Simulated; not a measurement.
The crystal is SrTiO3 (I4/mcm).

Symmetry: I4/mcm, No. 140, tetragonal system. Conventional cell: a = 5.511 Å, b = 5.511 Å, c = 7.796 Å, α = 90.00°, β = 90.00°, γ = 90.00°. Nearest to Sr lie 12 O at 2.73 to 2.78 Å. Nearest to Ti lie 6 O at 1.95 Å. Nearest to O lie 2 Ti at 1.95 Å and 4 Sr at 2.76 Å. Nearest to O lie 2 Ti at 1.95 Å and 4 Sr at 2.73 to 2.78 Å. Farther neighbours and most contacts between anions are not listed.

```xyz
10
Lattice="-2.7555 2.7555 3.8980 2.7555 -2.7555 3.8980 2.7555 2.7555 -3.8980" Properties=species:S:1:pos:R:3 pbc="T T T"
Sr    0.0000    2.7555    1.9490
Sr    2.7555    0.0000    1.9490
Ti    0.0000    0.0000    0.0000
Ti    0.0000    0.0000    3.8980
O     0.0000    0.0000    1.9490
O     0.0000    0.0000    5.8470
O     1.3507    4.1062    0.0000
O     1.4048    1.3507    0.0000
O     1.4048   -1.3507    3.8980
O     1.3507    1.4048    3.8980
```

The cell and positions come from the Crystallography Open Database and are kept as given unless a step says otherwise.

Gaps computed with an electronic-structure code without a self-energy: PBE 1.91 eV, PBE+SOC 1.89 eV and HSE06 3.36 eV.

Question: What gap should G0W0 on PBE give (4×4×4 mesh, 1991 empty bands, screening to 380 eV, hard PAW files)?

About 3.56 eV: on its mesh the run moves the gap from 1.89 eV by +1.66 eV. Among the scalar-relativistic levels given, HSE06 is nearest (−0.20 eV). Bands and cutoff are finite, so the gap is not at the basis limit. The miss can reach some tenths of an eV and take either sign; the mesh is an error of its own. The many-body steps are scalar-relativistic: spin-orbit coupling is not in them.

Measured cost of this study's runs, whether or not they are used above (SrTiO3, 10 atoms), all on 1 × NVIDIA H100 80GB HBM3 (shared by up to 3 runs) with 4 threads of AMD EPYC 7R13 (Zen 3), shared host:

| run | level | k-mesh | cutoff | empty bands | screening cutoff | frequencies | wall time |
| --- | --- | --- | --- | --- | --- | --- | --- |
| SCF and bands | PBE | 6×6×6 | 420 eV | – | – | – | 7.3 s |
| G0W0 | PBE | 4×4×4 | 930 eV | 1991 | 380 eV | contour deformation | 4.5 min |
| SCF and bands | HSE06 | 4×4×4 | 420 eV | – | – | – | 20 s |
| SCF and bands | PBE, spin-orbit | 6×6×6 | 420 eV | – | – | – | 8.7 s |

[Paths, hosts, dates, memory and timing lines, banners, echoed tables and standing remarks are left out of the program output.]

[Logs are printed without paths, hosts, clocks, repeated set-up lines and the standing remarks that a program may print on its own settings, such as how far it seeks lower states.]

[Runs of the session that timed out or met a known fault of the program may be left out.]

[Cells called generated may have been cut or substituted from an entry of the Crystallography Open Database or the Materials Project.]

[Hosts, paths, dates, database ids (printed as entryN), source tags and the programs' standing remarks are cut or masked in the printed files.]
